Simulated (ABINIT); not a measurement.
**Te2W (P6_3/mmc): G0W0 in ABINIT against the wavefunction cutoff in GW**

Aim: move the wavefunction cutoff in GW of a G0W0 run on Te2W (P6_3/mmc) over a wide range.

Calculated with ABINIT 10.8.3; PBEsol and many-body steps on it, plane waves.

## (1) The starting structure

Symmetry: P6_3/mmc, No. 194, hexagonal system. The conventional cell has a = 3.562 Å, b = 3.562 Å, c = 14.847 Å, α = 90.00°, β = 90.00°, γ = 120.00°. Nearest to Te lie 3 W at 2.73 Å. Nearest to W lie 6 Te at 2.73 Å. Farther neighbours and most contacts between anions are not listed.

The cell and positions are those that the Materials Project relaxed with its own functionals (PBE, PBE+U or r2SCAN), kept fixed. Spin-orbit coupling is left out unless a step names it.

## (2) Screening, 3×3×1 mesh, 139 bands, screening to 106.1 eV

This step: ABINIT 10.8.3; RPA screening on PBEsol, plane waves, norm-conserving pseudopotentials.

The RPA dielectric matrix is built and inverted for each q.

Input file run.abi:

```
acell 3*1.0 Angstrom
rprim 
  3.561546647824 -0.000000000006 0.000000000000
  -1.780773323907 3.084389873782 0.000000000000
  0.000000000000 0.000000000000 14.847225700000
ntypat 2
znucl 52 74
natom 6
typat 1 1 1 1 2 2
xred 
  0.333333333333 0.666666666667 0.870815100000
  0.666666666667 0.333333333333 0.129184900000
  0.666666666667 0.333333333333 0.370815100000
  0.333333333333 0.666666666667 0.629184900000
  0.333333333333 0.666666666667 0.250000000000
  0.666666666667 0.333333333333 0.750000000000
pp_dirpath "pseudos"
pseudos "Te.upf, W.upf"
ecut 34
ngkpt 3 3 1
nshiftk 1
shiftk 0 0 0
kptopt 1
chksymbreak 0
istwfk *1
occopt 1
irdwfk 1
optdriver 3
nband 139
ecuteps 3.9
inclvkb 2
awtr 1
symchi 1
ecutwfn 10.2
indata_prefix "in"
outdata_prefix "out"
tmpdata_prefix "tmp"
```

Launch:

```sh
$ OMP_NUM_THREADS=1 mpirun -n 4 abinit run.abi > log
```

What it wrote:

```text
.Version 10.8.3 of ABINIT. v10.8.2 released Aug 2026.

 Symmetries : space group P6_3/m m c (#194); Bravais hP (primitive hexag.)
[... echo of the input left out ...]
== DATASET  1 ==================================================================
-   mpi_nproc: 4, omp_nthreads: 1 (-1 if OMP is not activated)

--- !DatasetInfo
iteration_state: {dtset: 1, }
dimensions: {natom: 6, nkpt: 3, mband: 139, nsppol: 1, nspinor: 1, nspden: 1, mpw: 1721, }
cutoff_energies: {ecut:  10.2, pawecutdg:  -1.0, }
electrons: {nelect:   9.20000000E+01, charge:   0.00000000E+00, occopt:   1.00000000E+00, tsmear:   1.00000000E-02, }

 SCREENING: Calculation of the susceptibility and dielectric matrices

 Based on a program developped by R.W. Godby, V. Olevano, G. Onida, and L. Reining.
 Incorporated in ABINIT by V. Olevano, G.-M. Rignanese, and M. Torrent.
.Using double precision arithmetic ; gwpc =  8

[... cell and pseudopotentials left out ...]
--------------------------------------------------------------------------------

 ==== K-mesh for the wavefunctions ====
 Number of points in the irreducible wedge :     3
[... list of points left out ...]
 Together with 24 symmetry operations and time-reversal symmetry
 yields     9 points in the full Brillouin Zone.

 ==== Q-mesh for the screening function ====
 Number of points in the irreducible wedge :     3
[... list of points left out ...]
 Together with 24 symmetry operations and time-reversal symmetry
 yields     9 points in the full Brillouin Zone.

 setmesh: FFT mesh size selected  =    15x   15x   72
          total number of points  =        16200

 vcoul_init : cutoff-mode = AUXILIARY_FUNCTION
 q-points for optical limit:   1
     1)      0.000010    0.000020    0.000030

- screening: taking advantage of time-reversal symmetry
- Maximum band index for partially occupied states nbvw = 46
- Remaining bands to be divided among processors   nbcw = 93
- Number of bands treated by each node ~23

 Number of electrons calculated from density =   87.6473; Expected =   92.0000
 average of density, n =  0.079632
 r_s =    1.4419
 omega_plasma =   27.2207 [eV]

 calculating chi0 at frequencies [eV] :
  1    0.000000E+00    0.000000E+00
  2    0.000000E+00    2.722073E+01

--------------------------------------------------------------------------------
  q-point number  1        q = ( 0.000000, 0.000000, 0.000000) [r.l.u.]
--------------------------------------------------------------------------------
[... chi0 elements left out ...]
 For q-point:  0.000010 0.000020 0.000030
  dielectric constant =  27.5153
  dielectric constant without local fields =  31.9136

  Average fulfillment of the sum rule on Im[epsilon] for q-point    1 :     67.98  [%]
[... wings left out ...]
  q-point number  2        q = ( 0.333333, 0.000000, 0.000000) [r.l.u.]
--------------------------------------------------------------------------------
[... chi0 elements left out ...]
  Average fulfillment of the sum rule on Im[epsilon] for q-point    2 :     57.33  [%]

 [... 1 further q-points ...]
```

Elapsed: 19 s, on 4 MPI ranks of Arm Neoverse V1, shared host; peak memory 0.56 GiB; 77 s of CPU time.

This step gave:

```
ε∞ with local fields, on this mesh, along the program's q direction : 27.52
the same without local fields                                       : 31.91
plasma frequency                                                    : 27.22 eV
plane waves in the screening matrix                                 : 367
```

Local fields lower ε∞ by 14 %. On a Γ-centred mesh this coarse the value itself is usually too large, while a short band sum pulls it down.

## (3) 10.2 Ha

This step: G0W0 on PBEsol, plane waves, norm-conserving pseudopotentials.

Changes to run.abi since step 2:

```diff
@@ -27,8 +27,17 @@
 irdwfk 1
-optdriver 3
+optdriver 4
 nband 139
+gwcalctyp 0
+ecutsigx 10.2
+symsigma 1
+nkptgw 2
+kptgw 
+  0.3333333333 0.3333333333 0.0000000000
+  0.0000000000 0.0000000000 0.0000000000
+bdgw 
+  45 48
+  45 48
 ecuteps 3.9
-inclvkb 2
-awtr 1
-symchi 1
+irdscr 1
+ppmodel 1
 ecutwfn 10.2
```

What it wrote:

```text
.Version 10.8.3 of ABINIT. v10.8.2 released Aug 2026.

 Symmetries : space group P6_3/m m c (#194); Bravais hP (primitive hexag.)
[... echo of the input left out ...]
== DATASET  1 ==================================================================
-   mpi_nproc: 4, omp_nthreads: 1 (-1 if OMP is not activated)

--- !DatasetInfo
iteration_state: {dtset: 1, }
dimensions: {natom: 6, nkpt: 3, mband: 139, nsppol: 1, nspinor: 1, nspden: 1, mpw: 1721, }
cutoff_energies: {ecut:  10.2, pawecutdg:  -1.0, }
electrons: {nelect:   9.20000000E+01, charge:   0.00000000E+00, occopt:   1.00000000E+00, tsmear:   1.00000000E-02, }

 SIGMA: Calculation of the GW corrections

 Based on a program developped by R.W. Godby, V. Olevano, G. Onida, and L. Reining.
 Incorporated in ABINIT by V. Olevano, G.-M. Rignanese, and M. Torrent.
.Using double precision arithmetic ; gwpc =  8

[... cell and pseudopotentials left out ...]
--------------------------------------------------------------------------------

 ==== K-mesh for the wavefunctions ====
 Number of points in the irreducible wedge :     3
[... list of points left out ...]
 Together with 24 symmetry operations and time-reversal symmetry
 yields     9 points in the full Brillouin Zone.

 ==== Q-mesh for screening function ====
 Number of points in the irreducible wedge :     3
[... list of points left out ...]
 Together with 24 symmetry operations and time-reversal symmetry
 yields     9 points in the full Brillouin Zone.

 vcoul_init : cutoff-mode = AUXILIARY_FUNCTION
 q-points for optical limit:   1
     1)      0.000010    0.000020    0.000030
 setmesh: FFT mesh size selected  =    20x   20x   90
          total number of points  =        36000

 Number of electrons calculated from density =   87.6473; Expected =   92.0000
 average of density, n =  0.079632
 r_s =    1.4419
 omega_plasma =   27.2207 [eV]

 === KS Band Gaps ===
  >>>> For spin  1
   Minimum direct gap =   0.9397 [eV], located at k-point      :   0.3333  0.3333  0.0000
   Fundamental gap    =   0.9397 [eV], Top of valence bands at :   0.3333  0.3333  0.0000
                                       Bottom of conduction at :   0.3333  0.3333  0.0000
 SIGMA fundamental parameters:
 PLASMON POLE MODEL  1
 number of plane-waves for SigmaX                 1721
 number of plane-waves for SigmaC and W            367
 number of plane-waves for wavefunctions          1721
 number of bands                                   139
 number of independent spin polarizations            1
 number of spinorial components                      1
 number of k-points in IBZ                           3
 number of q-points in IBZ                           3
 number of symmetry operations                      24
 number of k-points in BZ                            9
 number of q-points in BZ                            9
 number of frequencies for dSigma/dE                 9
 frequency step for dSigma/dE [eV]                0.25
 number of omega for Sigma on real axis              0
 max omega for Sigma on real axis  [eV]           0.00
 zcut for avoiding poles [eV]                     0.10

 EPSILON^-1 parameters (SCR file):
 dimension of the eps^-1 matrix on file            367
 dimension of the eps^-1 matrix used               367
 number of plane-waves for wavefunctions          1721
 number of bands                                   139
 number of q-points in IBZ                           3
 number of frequencies                               2
 number of real frequencies                          1
 number of imag frequencies                          1

 matrix elements of self-energy operator (all in [eV])

 Perturbative Calculation

--- !SelfEnergy_ee
iteration_state: {dtset: 1, }
kpoint     : [   0.333,    0.333,    0.000, ]
spin       : 1
KS_gap     :    0.940
QP_gap     :    1.560
Delta_QP_KS:    0.620
data: !SigmaeeData |
     Band     E0 <VxcDFT>   SigX SigC(E0)      Z dSigC/dE  Sig(E)    E-E0       E
       45   7.168 -14.385 -15.236   1.508   0.776  -0.289 -13.875   0.510   7.678
       46   7.323 -14.894 -15.706   1.517   0.775  -0.291 -14.347   0.547   7.870
       47   8.263 -15.465 -10.374  -3.573   0.769  -0.300 -14.297   1.167   9.430
       48   8.263 -15.465 -10.374  -3.573   0.769  -0.300 -14.297   1.167   9.430

--- !SelfEnergy_ee
iteration_state: {dtset: 1, }
kpoint     : [   0.000,    0.000,    0.000, ]
spin       : 1
KS_gap     :    3.023
QP_gap     :    2.892
Delta_QP_KS:   -0.132
data: !SigmaeeData |
     Band     E0 <VxcDFT>   SigX SigC(E0)      Z dSigC/dE  Sig(E)    E-E0       E
       45   6.478 -13.753 -14.439   1.334   0.777  -0.286 -13.249   0.504   6.981
       46   7.254 -14.978 -15.388   1.153   0.777  -0.286 -14.401   0.577   7.831
       47  10.277 -14.008 -10.351  -3.094   0.792  -0.263 -13.562   0.446  10.723
       48  10.277 -14.008 -10.351  -3.094   0.792  -0.263 -13.562   0.446  10.723

== END DATASET(S) ==============================================================
================================================================================

 -outvars: echo values of variables after computation  --------
           etotal      0.0000000000E+00
            nband         139
             nkpt           3
          spgroup         194
 [... the other variables as echoed above ...]

 Calculation completed.
```

Wall time 9.9 s (4 MPI ranks); peak memory 0.49 GiB.

Numbers from this step:

| Property | Result |
| --- | --- |
| G0W0 gap on the points computed | 1.560 eV |
| starting gap on the mesh | 0.9396 eV |
| k of the valence top | 0.3333, 0.3333, 0 |
| k of the conduction bottom | 0.3333, 0.3333, 0 |
| Z at the valence top | 0.775 |
| Z at the conduction bottom | 0.769 |
| least direct G0W0 gap on the computed points | 1.560 eV |

## (4) Screening, 3×3×1 mesh, 139 bands, screening to 106.1 eV

This step: RPA screening on PBEsol, plane waves, norm-conserving pseudopotentials.

Changes to run.abi since step 3:

```diff
@@ -27,18 +27,9 @@
 irdwfk 1
-optdriver 4
+optdriver 3
 nband 139
-gwcalctyp 0
-ecutsigx 10.2
-symsigma 1
-nkptgw 2
-kptgw 
-  0.3333333333 0.3333333333 0.0000000000
-  0.0000000000 0.0000000000 0.0000000000
-bdgw 
-  45 48
-  45 48
 ecuteps 3.9
-irdscr 1
-ppmodel 1
-ecutwfn 10.2
+inclvkb 2
+awtr 1
+symchi 1
+ecutwfn 17
 indata_prefix "in"
```

What it wrote:

```text
.Version 10.8.3 of ABINIT. v10.8.2 released Aug 2026.

 Symmetries : space group P6_3/m m c (#194); Bravais hP (primitive hexag.)
[... echo of the input left out ...]
== DATASET  1 ==================================================================
-   mpi_nproc: 4, omp_nthreads: 1 (-1 if OMP is not activated)

--- !DatasetInfo
iteration_state: {dtset: 1, }
dimensions: {natom: 6, nkpt: 3, mband: 139, nsppol: 1, nspinor: 1, nspden: 1, mpw: 3693, }
cutoff_energies: {ecut:  17.0, pawecutdg:  -1.0, }
electrons: {nelect:   9.20000000E+01, charge:   0.00000000E+00, occopt:   1.00000000E+00, tsmear:   1.00000000E-02, }

 SCREENING: Calculation of the susceptibility and dielectric matrices

 Based on a program developped by R.W. Godby, V. Olevano, G. Onida, and L. Reining.
 Incorporated in ABINIT by V. Olevano, G.-M. Rignanese, and M. Torrent.
.Using double precision arithmetic ; gwpc =  8

[... cell and pseudopotentials left out ...]
--------------------------------------------------------------------------------

 ==== K-mesh for the wavefunctions ====
 Number of points in the irreducible wedge :     3
[... list of points left out ...]
 Together with 24 symmetry operations and time-reversal symmetry
 yields     9 points in the full Brillouin Zone.

 ==== Q-mesh for the screening function ====
 Number of points in the irreducible wedge :     3
[... list of points left out ...]
 Together with 24 symmetry operations and time-reversal symmetry
 yields     9 points in the full Brillouin Zone.

 setmesh: FFT mesh size selected  =    15x   15x   80
          total number of points  =        18000

 vcoul_init : cutoff-mode = AUXILIARY_FUNCTION
 q-points for optical limit:   1
     1)      0.000010    0.000020    0.000030

- screening: taking advantage of time-reversal symmetry
- Maximum band index for partially occupied states nbvw = 46
- Remaining bands to be divided among processors   nbcw = 93
- Number of bands treated by each node ~23

 Number of electrons calculated from density =   91.5541; Expected =   92.0000
 average of density, n =  0.083182
 r_s =    1.4211
 omega_plasma =   27.8208 [eV]

 calculating chi0 at frequencies [eV] :
  1    0.000000E+00    0.000000E+00
  2    0.000000E+00    2.782079E+01

--------------------------------------------------------------------------------
  q-point number  1        q = ( 0.000000, 0.000000, 0.000000) [r.l.u.]
--------------------------------------------------------------------------------
[... chi0 elements left out ...]
 For q-point:  0.000010 0.000020 0.000030
  dielectric constant =  27.6578
  dielectric constant without local fields =  32.0705

  Average fulfillment of the sum rule on Im[epsilon] for q-point    1 :     59.95  [%]
[... wings left out ...]
  q-point number  2        q = ( 0.333333, 0.000000, 0.000000) [r.l.u.]
--------------------------------------------------------------------------------
[... chi0 elements left out ...]
  Average fulfillment of the sum rule on Im[epsilon] for q-point    2 :     54.63  [%]

 [... 1 further q-points ...]
```

Wall time 27 s (4 MPI ranks); peak memory 0.71 GiB.

This step gave:

* ε∞ with local fields, on this mesh, along the program's q direction: 27.66
* the same without local fields: 32.07
* plasma frequency: 27.82 eV
* plane waves in the screening matrix: 367

## (5) 17 Ha

The self-energy is evaluated for the states that the input lists, and the levels follow from it, in one-shot runs by the linearised quasiparticle equation.

This step: G0W0 on PBEsol, plane waves, norm-conserving pseudopotentials.

Changes to run.abi since step 4:

```diff
@@ -27,8 +27,17 @@
 irdwfk 1
-optdriver 3
+optdriver 4
 nband 139
+gwcalctyp 0
+ecutsigx 17
+symsigma 1
+nkptgw 2
+kptgw 
+  0.3333333333 0.3333333333 0.0000000000
+  0.0000000000 0.0000000000 0.0000000000
+bdgw 
+  45 48
+  45 48
 ecuteps 3.9
-inclvkb 2
-awtr 1
-symchi 1
+irdscr 1
+ppmodel 1
 ecutwfn 17
```

What it wrote:

```text
.Version 10.8.3 of ABINIT. v10.8.2 released Aug 2026.

 Symmetries : space group P6_3/m m c (#194); Bravais hP (primitive hexag.)
[... echo of the input left out ...]
== DATASET  1 ==================================================================
-   mpi_nproc: 4, omp_nthreads: 1 (-1 if OMP is not activated)

--- !DatasetInfo
iteration_state: {dtset: 1, }
dimensions: {natom: 6, nkpt: 3, mband: 139, nsppol: 1, nspinor: 1, nspden: 1, mpw: 3693, }
cutoff_energies: {ecut:  17.0, pawecutdg:  -1.0, }
electrons: {nelect:   9.20000000E+01, charge:   0.00000000E+00, occopt:   1.00000000E+00, tsmear:   1.00000000E-02, }

 SIGMA: Calculation of the GW corrections

 Based on a program developped by R.W. Godby, V. Olevano, G. Onida, and L. Reining.
 Incorporated in ABINIT by V. Olevano, G.-M. Rignanese, and M. Torrent.
.Using double precision arithmetic ; gwpc =  8

[... cell and pseudopotentials left out ...]
--------------------------------------------------------------------------------

 ==== K-mesh for the wavefunctions ====
 Number of points in the irreducible wedge :     3
[... list of points left out ...]
 Together with 24 symmetry operations and time-reversal symmetry
 yields     9 points in the full Brillouin Zone.

 ==== Q-mesh for screening function ====
 Number of points in the irreducible wedge :     3
[... list of points left out ...]
 Together with 24 symmetry operations and time-reversal symmetry
 yields     9 points in the full Brillouin Zone.

 vcoul_init : cutoff-mode = AUXILIARY_FUNCTION
 q-points for optical limit:   1
     1)      0.000010    0.000020    0.000030
 setmesh: FFT mesh size selected  =    24x   24x  108
          total number of points  =        62208

 Number of electrons calculated from density =   91.5541; Expected =   92.0000
[...]
number of omega for Sigma on real axis              0
 max omega for Sigma on real axis  [eV]           0.00
 zcut for avoiding poles [eV]                     0.10

 EPSILON^-1 parameters (SCR file):
 dimension of the eps^-1 matrix on file            367
 dimension of the eps^-1 matrix used               367
 number of plane-waves for wavefunctions          3689
 number of bands                                   139
 number of q-points in IBZ                           3
 number of frequencies                               2
 number of real frequencies                          1
 number of imag frequencies                          1

 matrix elements of self-energy operator (all in [eV])

 Perturbative Calculation

--- !SelfEnergy_ee
iteration_state: {dtset: 1, }
kpoint     : [   0.333,    0.333,    0.000, ]
spin       : 1
KS_gap     :    0.940
QP_gap     :    1.573
Delta_QP_KS:    0.633
data: !SigmaeeData |
     Band     E0 <VxcDFT>   SigX SigC(E0)      Z dSigC/dE  Sig(E)    E-E0       E
       45   7.168 -14.373 -15.375   1.494   0.777  -0.287 -13.991   0.382   7.550
       46   7.323 -14.873 -15.839   1.503   0.776  -0.289 -14.456   0.417   7.740
       47   8.263 -15.545 -10.589  -3.596   0.772  -0.296 -14.495   1.050   9.313
[...]
--- !SelfEnergy_ee
iteration_state: {dtset: 1, }
kpoint     : [   0.000,    0.000,    0.000, ]
spin       : 1
KS_gap     :    3.023
QP_gap     :    2.916
Delta_QP_KS:   -0.107
data: !SigmaeeData |
     Band     E0 <VxcDFT>   SigX SigC(E0)      Z dSigC/dE  Sig(E)    E-E0       E
[...]
47  10.277 -13.937 -10.376  -3.113   0.793  -0.261 -13.582   0.355  10.632
       48  10.277 -13.937 -10.376  -3.113   0.793  -0.261 -13.582   0.355  10.632

== END DATASET(S) ==============================================================
================================================================================

 -outvars: echo values of variables after computation  --------
           etotal      0.0000000000E+00
            nband         139
             nkpt           3
          spgroup         194
 [... the other variables as echoed above ...]

 Calculation completed.
```

The job ended after 11 s (4 MPI ranks; peak memory 0.62 GiB).

Numbers from this step:

```yaml
g0w0_gap_on_the_points_computed: 1.573 eV
starting_gap_on_the_mesh: 0.9396 eV
k_of_the_valence_top: 0.3333, 0.3333, 0
k_of_the_conduction_bottom: 0.3333, 0.3333, 0
z_at_the_valence_top: 0.776
z_at_the_conduction_bottom: 0.772
least_direct_g0w0_gap_on_the_computed_points: 1.573 eV
```

The gap on the mesh goes from 0.94 eV to 1.57 eV, a correction of +0.63 eV.

(Continued in part 2 of 2.)

[Paths, hosts, dates, memory and timing lines, banners, echoed tables and standing remarks are left out of the program output.]

[Logs are printed without paths, hosts, clocks, repeated set-up lines and the standing remarks that a program may print on its own settings, such as how far it seeks lower states.]

[Runs of the session that timed out or met a known fault of the program may be left out.]

[Hosts, paths, dates, database ids (printed as entryN), source tags and the programs' standing remarks are cut or masked in the printed files.]

[G0W0 gaps are taken among the corrected bands and points alone; a level outside them can change the order at an edge.]

[Where the unnamed code stands beside ABINIT at settings called matched, ABINIT's density can come from a denser mesh and the files from another edition; pairs whose starting gaps differed by over 0.03 eV were left out, so agreement reads better than it is.]
